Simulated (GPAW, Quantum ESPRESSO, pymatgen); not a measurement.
# How much do settings and programs move the PBE cell of WC?

The experiment: a structure determination of WC (doi:10.1063/1.3481667, 2010; from the Crystallography Open Database) gives coordinates of symmetry P-6m2 and, in the standard setting, a = 2.9059 Å, c = 2.8377 Å, at 300 K. Of 2 other database entries left by a screen for date, conditions and known doubts (one for each paper, copies merged, outliers from papers on other subjects dropped), 2 agree within 0.3 % on the edges; their volumes differ by -0.5 to 0.0 %. The calculations give a static lattice, without the thermal and zero-point expansion that the measured cell holds, so a cell somewhat smaller than measured can be the better one. The base settings aren't converged: a higher cutoff moves the PBE volume by +0.7 %. Before PBE is judged against this, how far do numerical settings and the program move its result?

Main program and level: Quantum ESPRESSO 7.5; plane-wave DFT, scalar-relativistic, without spin-orbit coupling; levels PBE, program as each step says.

### Step 1. Set-up

It takes space group P-6m2 (No. 187, hexagonal). Conventional cell: a = 2.906 Å, b = 2.906 Å, c = 2.838 Å, α = 90.00°, β = 90.00°, γ = 120.00°. Nearest to W lie 6 C at 2.20 Å. C has 6 W at 2.20 Å nearest. Farther neighbours are not listed.

### Step 2. PBE, the base run (Quantum ESPRESSO, GBRV 1.5 ultrasoft)

The work starts with PBE at the base settings of this series. The cutoff is 544 eV.

The input, pw.in:

```
&control
  calculation = 'vc-relax'
  pseudo_dir = './'
  outdir = './tmp'
  disk_io = 'none'
  tstress = .true.
  tprnfor = .true.
  forc_conv_thr = 3.89e-04
  etot_conv_thr = 1.0e-4
  nstep = 60
/
&system
  ibrav = 0
  nat = 2
  ntyp = 2
  ecutwfc = 40
  ecutrho = 240
  occupations = 'smearing'
  smearing = 'fd'
  degauss = 0.00367
/
&electrons
  conv_thr = 1.0e-08
  mixing_beta = 0.4
  electron_maxstep = 120
/
&ions
/
&cell
  press_conv_thr = 0.15
/
ATOMIC_SPECIES
  W 183.840 w_pbe_v1.2.uspp.F.UPF
  C 12.011 c_pbe_v1.2.uspp.F.UPF
CELL_PARAMETERS angstrom
  2.90590000 0.00000000 0.00000000
  -1.45295000 2.51658322 0.00000000
  0.00000000 0.00000000 2.83767000
ATOMIC_POSITIONS crystal
  W 0.00000000 0.00000000 0.00000000
  C 0.66666667 0.33333333 0.50000000
K_POINTS automatic
  13 13 12 0 0 0
```

On the command line:

```
$ OMP_NUM_THREADS=1 mpirun -n 4 pw.x -nk 4 -in pw.in > pw.x.log
```

What it wrote:

```text
Program PWSCF v.7.5 starts

     This program is part of the open-source Quantum ESPRESSO suite
     for quantum simulation of materials; please cite
         "P. Giannozzi et al., J. Phys.:Condens. Matter 21 395502 (2009);
         "P. Giannozzi et al., J. Phys.:Condens. Matter 29 465901 (2017);
         "P. Giannozzi et al., J. Chem. Phys. 152 154105 (2020);
          URL
     in publications or presentations arising from this work. More details at

     Parallel version (MPI & OpenMP), running on       4 processor cores
     Number of MPI processes:                 4
     Threads/MPI process:                     1

     MPI processes distributed on     1 nodes
     26634 MiB available memory on the printing compute node when the environment starts

     Current dimensions of program PWSCF are:
     Max number of different atomic species (ntypx) = 10
     Max number of k-points (npk) =  40000
     Max angular momentum in pseudopotentials (lmaxx) =  4
     Message from routine setup:
     using ibrav=0 with symmetry is DISCOURAGED, use correct ibrav instead

     K-points division:     npool     =       4
     Subspace diagonalization in iterative solution of the eigenvalue problem:
     a serial algorithm will be used

     G-vector sticks info
     --------------------
     sticks:   dense  smooth     PW     G-vecs:    dense   smooth      PW
     Sum         499     337    109                 8817     4785     889

     Using Slab Decomposition

     bravais-lattice index     =            0
     lattice parameter (alat)  =       5.4914  a.u.
     unit-cell volume          =     140.0395 (a.u.)^3
     number of atoms/cell      =            2
     number of atomic types    =            2
     number of electrons       =        18.00
     number of Kohn-Sham states=           13
     kinetic-energy cutoff     =      40.0000  Ry
     charge density cutoff     =     240.0000  Ry
     scf convergence threshold =      1.0E-08
     mixing beta               =       0.4000
     number of iterations used =            8  plain     mixing
     energy convergence thresh.=      1.0E-04
     force convergence thresh. =      3.9E-04
     press convergence thresh. =      1.5E-01
     Exchange-correlation= SLA  PW   PBE  PBE
                           (   1   4   3   4   0   0   0)
     nstep                     =           60

     celldm(1)=   5.491355  celldm(2)=   0.000000  celldm(3)=   0.000000
     celldm(4)=   0.000000  celldm(5)=   0.000000  celldm(6)=   0.000000

     crystal axes: (cart. coord. in units of alat)
               a(1) = (   1.000000   0.000000   0.000000 )
               a(2) = (  -0.500000   0.866025   0.000000 )
               a(3) = (   0.000000   0.000000   0.976520 )

     reciprocal axes: (cart. coord. in units 2 pi/alat)
               b(1) = (  1.000000  0.577350 -0.000000 )
               b(2) = (  0.000000  1.154701  0.000000 )
               b(3) = (  0.000000 -0.000000  1.024044 )

     PseudoPot. # 1 for W  read from file:
     ./w_pbe_v1.2.uspp.F.UPF
     Pseudo is Ultrasoft + core correction, Zval = 14.0
     Generated by new atomic code, or converted to UPF format
     Using radial grid of  923 points,  8 beta functions with:
                l(1) =   0
                l(2) =   0
                l(3) =   0
                l(4) =   1
                l(5) =   1
                l(6) =   2
                l(7) =   2
                l(8) =   3
     Q(r) pseudized with  6 coefficients,  rinner =    1.350   1.350   1.350
                                                       1.350   1.350   1.350
                                                       1.350

     PseudoPot. # 2 for C  read from file:
     ./c_pbe_v1.2.uspp.F.UPF
     Pseudo is Ultrasoft + core correction, Zval =  4.0
     Generated by new atomic code, or converted to UPF format
     Using radial grid of  721 points,  4 beta functions with:
                l(1) =   0
                l(2) =   0
[...]
Q(r) pseudized with  8 coefficients,  rinner =    1.100   1.100   1.100

     atomic species   valence    mass     pseudopotential
     W                14.00   183.84000     W ( 1.00)
     C                 4.00    12.01100     C ( 1.00)

     12 Sym. Ops. (no inversion) found

   Cartesian axes

     site n.     atom                  positions (alat units)
         1        W      tau(   1) = (   0.0000000   0.0000000   0.0000000  )
         2        C      tau(   2) = (   0.5000000   0.2886751   0.4882601  )

     number of k points=   147  Fermi-Dirac smearing, width (Ry)=  0.0037
     [... k-point list left out ...]

     Dense  grid:     8817 G-vectors     FFT dimensions: (  27,  27,  27)

     Smooth grid:     4785 G-vectors     FFT dimensions: (  24,  24,  24)

     Estimated max dynamical RAM per process >      35.69 MB

     Estimated total dynamical RAM >     136.29 MB

     Initial potential from superposition of free atoms

     starting charge      17.8996, renormalised to      18.0000

     negative rho (up, down):  6.265E-02 0.000E+00
     Starting wfcs are   17 randomized atomic wfcs

     total cpu time spent up to now is        1.0 secs

     per-process dynamical memory:    28.2 Mb

     Self-consistent Calculation

[...]
number of iterations used =            8  plain     mixing
     press convergence thresh. =      1.5E-01
     Exchange-correlation= SLA  PW   PBE  PBE
                           (   1   4   3   4   0   0   0)

     celldm(1)=   5.491355  celldm(2)=   0.000000  celldm(3)=   0.000000
     celldm(4)=   0.000000  celldm(5)=   0.000000  celldm(6)=   0.000000

     crystal axes: (cart. coord. in units of alat)
               a(1) = (   1.003569   0.000000  -0.000000 )
               a(2) = (  -0.501784   0.869116   0.000000 )
               a(3) = (  -0.000000   0.000000   0.978185 )

     reciprocal axes: (cart. coord. in units 2 pi/alat)
               b(1) = (  0.996444  0.575297 -0.000000 )
               b(2) = ( -0.000000  1.150594 -0.000000 )
               b(3) = (  0.000000  0.000000  1.022301 )

     PseudoPot. # 1 for W  read from file:
     ./w_pbe_v1.2.uspp.F.UPF
     Pseudo is Ultrasoft + core correction, Zval = 14.0
     Generated by new atomic code, or converted to UPF format
     Using radial grid of  923 points,  8 beta functions with:
[...]
l(8) =   3
     Q(r) pseudized with  6 coefficients,  rinner =    1.350   1.350   1.350
                                                       1.350   1.350   1.350
                                                       1.350

     PseudoPot. # 2 for C  read from file:
     ./c_pbe_v1.2.uspp.F.UPF
     Pseudo is Ultrasoft + core correction, Zval =  4.0
     Generated by new atomic code, or converted to UPF format
     Using radial grid of  721 points,  4 beta functions with:
                l(1) =   0
                l(2) =   0
                l(3) =   1
                l(4) =   1
     Q(r) pseudized with  8 coefficients,  rinner =    1.100   1.100   1.100

     atomic species   valence    mass     pseudopotential
     W                14.00   183.84000     W ( 1.00)
     C                 4.00    12.01100     C ( 1.00)

     12 Sym. Ops. (no inversion) found

   Cartesian axes

     site n.     atom                  positions (alat units)
         1        W      tau(   1) = (   0.0000000   0.0000000  -0.0000000  )
         2        C      tau(   2) = (   0.5017844   0.2897053   0.4890926  )

     number of k points=   147  Fermi-Dirac smearing, width (Ry)=  0.0037
     [... k-point list left out ...]

     Dense  grid:     8817 G-vectors     FFT dimensions: (  27,  27,  27)

     Smooth grid:     4857 G-vectors     FFT dimensions: (  24,  24,  24)

     Estimated max dynamical RAM per process >      35.87 MB

     Estimated total dynamical RAM >     137.03 MB

     Initial potential from superposition of free atoms

     starting charge      17.8996, renormalised to      18.0000

[...]
Starting wfcs are   17 randomized atomic wfcs

[...]
per-process dynamical memory:    42.6 Mb

     Self-consistent Calculation

[...]
total energy              =    -170.64752183 Ry
[...]
iteration #  6     ecut=    40.00 Ry     beta= 0.40
     Davidson diagonalization with overlap
     ethr =  6.50E-08,  avg # of iterations =  2.0

[...]
total cpu time spent up to now is       21.8 secs

     total energy              =    -170.64752378 Ry
     estimated scf accuracy    <       0.00000065 Ry

     iteration #  7     ecut=    40.00 Ry     beta= 0.40
     Davidson diagonalization with overlap
     ethr =  3.61E-09,  avg # of iterations =  2.1

[...]
total cpu time spent up to now is       22.2 secs

     total energy              =    -170.64752385 Ry
     estimated scf accuracy    <       0.00000007 Ry

     iteration #  8     ecut=    40.00 Ry     beta= 0.40
     Davidson diagonalization with overlap
     ethr =  3.79E-10,  avg # of iterations =  2.8

     negative rho (up, down):  6.596E-02 0.000E+00

     total cpu time spent up to now is       22.8 secs

     total energy              =    -170.64752386 Ry
     estimated scf accuracy    <          1.2E-09 Ry

     iteration #  9     ecut=    40.00 Ry     beta= 0.40
     Davidson diagonalization with overlap
     ethr =  6.73E-12,  avg # of iterations =  3.2

     negative rho (up, down):  6.596E-02 0.000E+00

     total cpu time spent up to now is       23.3 secs

     total energy              =    -170.64752386 Ry
     estimated scf accuracy    <          1.3E-09 Ry

     iteration # 10     ecut=    40.00 Ry     beta= 0.40
     Davidson diagonalization with overlap
     ethr =  6.73E-12,  avg # of iterations =  2.0

     negative rho (up, down):  6.596E-02 0.000E+00

     total cpu time spent up to now is       23.8 secs

     End of self-consistent calculation
     [... eigenvalues left out ...]
     the Fermi energy is    20.4438 ev

!    total energy              =    -170.64752386 Ry
     estimated scf accuracy    <          4.5E-11 Ry
     smearing contrib. (-TS)   =      -0.00020746 Ry
     internal energy E=F+TS    =    -170.64731640 Ry

     The total energy is F=E-TS. E is the sum of the following terms:
     one-electron contribution =     -11.30373293 Ry
     hartree contribution      =      17.21399879 Ry
     xc contribution           =     -44.92405928 Ry
     ewald contribution        =    -131.63352298 Ry

     convergence has been achieved in  10 iterations

     negative rho (up, down):  6.596E-02 0.000E+00

     Forces acting on atoms (cartesian axes, Ry/au):

     atom    1 type  1   force =     0.00000000    0.00000000   -0.00000000
     atom    2 type  2   force =     0.00000000    0.00000000    0.00000000

     Total force =     0.000000     Total SCF correction =     0.000000

     Computing stress (Cartesian axis) and pressure

     negative rho (up, down):  6.596E-02 0.000E+00
          total   stress  (Ry/bohr**3)                   (kbar)     P=        0.36
   0.00000278   0.00000000   0.00000000            0.41        0.00        0.00
   0.00000000   0.00000278   0.00000000            0.00        0.41        0.00
  -0.00000000  -0.00000000   0.00000181           -0.00       -0.00        0.27

     Message from routine punch:
     Nothing written, as per user request (disk_io='none')

     [... timings left out ...]
=------------------------------------------------------------------------------=
   JOB DONE.
=------------------------------------------------------------------------------=
```

Elapsed: 25 s, on 4 MPI ranks of Arm Neoverse V1, shared host; peak memory 0.3 GiB; 98 s of CPU time.

The steps of the relaxation:

```csv
step,energy less that of the first step (eV),largest force (eV/Å),volume (Å³)
1,0.0000,0.0000,20.75
2,0.0001,0.0000,21.13
3,-0.0020,0.0000,20.94
4,-0.0021,0.0000,20.94
5,-0.0021,0.0000,20.94
6,-0.0055,0.0000,20.94
```

```csv
"conventional cell, symmetrised",before,after,change
a (Å),2.906,2.916,+0.4 %
b (Å),2.906,2.916,+0.4 %
c (Å),2.838,2.843,+0.2 %
volume (Å³/atom),10.38,10.47,+0.9 %
```

The relaxed structure:

```
W C
1.0
     2.91627    0.00000    0.00000
    -1.45814    2.52556    0.00000
     0.00000    0.00000    2.84251
W C
1 1
Cartesian
  0.0000 0.0000 0.0000
  1.4581 0.8419 1.4213
```

Quantum ESPRESSO ends a cell relaxation with one calculation on a basis chosen anew, whose energy isn't comparable with those of the walk. The program keeps the symmetry of the start, so no distortion to lower symmetry was tested.

Conventional cell: a = 2.9163 Å (+0.36 %), c = 2.8425 Å (+0.17 %); volume 10.468 Å³ an atom.

PBE: volume error +0.9 %.

### Step 3. PBE, k-mesh 6×6×6

This run takes the base input with another k-mesh, to see whether the cell has converged in Brillouin-zone sampling.

Changes to pw.in since step 2:

```diff
@@ -42,2 +42,2 @@
 K_POINTS automatic
-  13 13 12 0 0 0
+  6 6 6 0 0 0
```

What it wrote:

```text
[banner, memory and clock lines left out]
Program PWSCF v.7.5 starts

          URL

     Message from routine setup:
     using ibrav=0 with symmetry is DISCOURAGED, use correct ibrav instead

     G-vector sticks info

     bravais-lattice index     =            0
     lattice parameter (alat)  =       5.4914  a.u.
     unit-cell volume          =     140.0395 (a.u.)^3
     number of atoms/cell      =            2
[...]
Computing stress (Cartesian axis) and pressure

     negative rho (up, down):  6.596E-02 0.000E+00
          total   stress  (Ry/bohr**3)                   (kbar)     P=        0.46
[...]
-0.00000000   0.00000413  -0.00000000           -0.00        0.61       -0.00
  -0.00000000  -0.00000000   0.00000102           -0.00       -0.00        0.15

     Message from routine punch:
     Nothing written, as per user request (disk_io='none')

     [... timings left out ...]
[key lines of the parts left out:]
!    total energy              =    -170.64730929 Ry
the Fermi energy is    20.6660 ev
convergence has been achieved in  10 iterations
```

It took 8.3 s on 4 MPI ranks; peak memory 0.28 GiB; 33 s of CPU time.

Conventional cell: a = 2.9194 Å (+0.46 %), c = 2.8380 Å (+0.01 %); volume 10.474 Å³ an atom.

PBE, k-mesh 6×6×6: volume error +0.9 %, against +0.9 % for PBE; the edges move by 0.16 % at most.

### Step 4. PBE, cutoff 735 eV

This run takes the base input with another plane-wave cutoff, for wavefunctions and density alike. Stress converges more slowly with the basis than energy does, so cells feel a low cutoff first.

Changes to pw.in since step 3:

```diff
@@ -15,4 +15,4 @@
   ntyp = 2
-  ecutwfc = 40
-  ecutrho = 240
+  ecutwfc = 54
+  ecutrho = 324
   occupations = 'smearing'
@@ -42,2 +42,2 @@
 K_POINTS automatic
-  6 6 6 0 0 0
+  13 13 12 0 0 0
```

What it wrote:

```text
[banner, memory and clock lines left out]
Program PWSCF v.7.5 starts

          URL

     Message from routine setup:
     using ibrav=0 with symmetry is DISCOURAGED, use correct ibrav instead

     G-vector sticks info

     bravais-lattice index     =            0
     lattice parameter (alat)  =       5.4914  a.u.
     unit-cell volume          =     140.0395 (a.u.)^3
     number of atoms/cell      =            2
[...]
negative rho (up, down):  6.768E-02 0.000E+00
          total   stress  (Ry/bohr**3)                   (kbar)     P=        0.33
[...]
-0.00000000   0.00000245  -0.00000000           -0.00        0.36       -0.00
  -0.00000000  -0.00000000   0.00000192           -0.00       -0.00        0.28

     Message from routine punch:
     Nothing written, as per user request (disk_io='none')

     [... timings left out ...]
Note: The following floating-point exceptions are signalling: IEEE_UNDERFLOW_FLAG
[key lines of the parts left out:]
!    total energy              =    -170.65337193 Ry
the Fermi energy is    20.2746 ev
convergence has been achieved in  11 iterations
```

Elapsed: 31 s, on 4 MPI ranks; peak memory 0.36 GiB; 2.1 min of CPU time.

Conventional cell: a = 2.9237 Å (+0.61 %), c = 2.8480 Å (+0.36 %); volume 10.542 Å³ an atom.

PBE, cutoff 735 eV: volume error +1.6 %, against +0.9 % for PBE; the edges move by 0.26 % at most.

### Step 5. PBE, k-mesh 10×10×9

This run takes the base input with another k-mesh, to see whether the cell has converged in Brillouin-zone sampling.

Changes to pw.in since step 4:

```diff
@@ -15,4 +15,4 @@
   ntyp = 2
-  ecutwfc = 54
-  ecutrho = 324
+  ecutwfc = 40
+  ecutrho = 240
   occupations = 'smearing'
@@ -42,2 +42,2 @@
 K_POINTS automatic
-  13 13 12 0 0 0
+  10 10 9 0 0 0
```

What it wrote:

```text
[banner, memory and clock lines left out]
Program PWSCF v.7.5 starts

          URL

     Message from routine setup:
     using ibrav=0 with symmetry is DISCOURAGED, use correct ibrav instead

     G-vector sticks info

     bravais-lattice index     =            0
     lattice parameter (alat)  =       5.4914  a.u.
     unit-cell volume          =     140.0395 (a.u.)^3
     number of atoms/cell      =            2
[...]
Computing stress (Cartesian axis) and pressure

     negative rho (up, down):  6.597E-02 0.000E+00
          total   stress  (Ry/bohr**3)                   (kbar)     P=        0.37
[...]
0.00000000   0.00000299  -0.00000000            0.00        0.44       -0.00
  -0.00000000   0.00000000   0.00000154           -0.00        0.00        0.23

     Message from routine punch:
     Nothing written, as per user request (disk_io='none')

     [... timings left out ...]
[key lines of the parts left out:]
!    total energy              =    -170.64778059 Ry
the Fermi energy is    20.4332 ev
convergence has been achieved in  10 iterations
```

Wall time 15 s (4 MPI ranks); peak memory 0.29 GiB.

Conventional cell: a = 2.9166 Å (+0.37 %), c = 2.8422 Å (+0.16 %); volume 10.469 Å³ an atom.

PBE, k-mesh 10×10×9: volume error +0.9 %, against +0.9 % for PBE; the edges move by 0.01 % at most.

(Part 1 of 2 ends here.)

[Logs are printed without paths, hosts, clocks, repeated set-up lines and the standing remarks that a program may print on its own settings, such as how far it seeks lower states.]

[Hosts, paths, dates, database ids (printed as entryN), source tags and the programs' standing remarks are cut or masked in the printed files.]

[Quantum ESPRESSO's closing line is left out.]
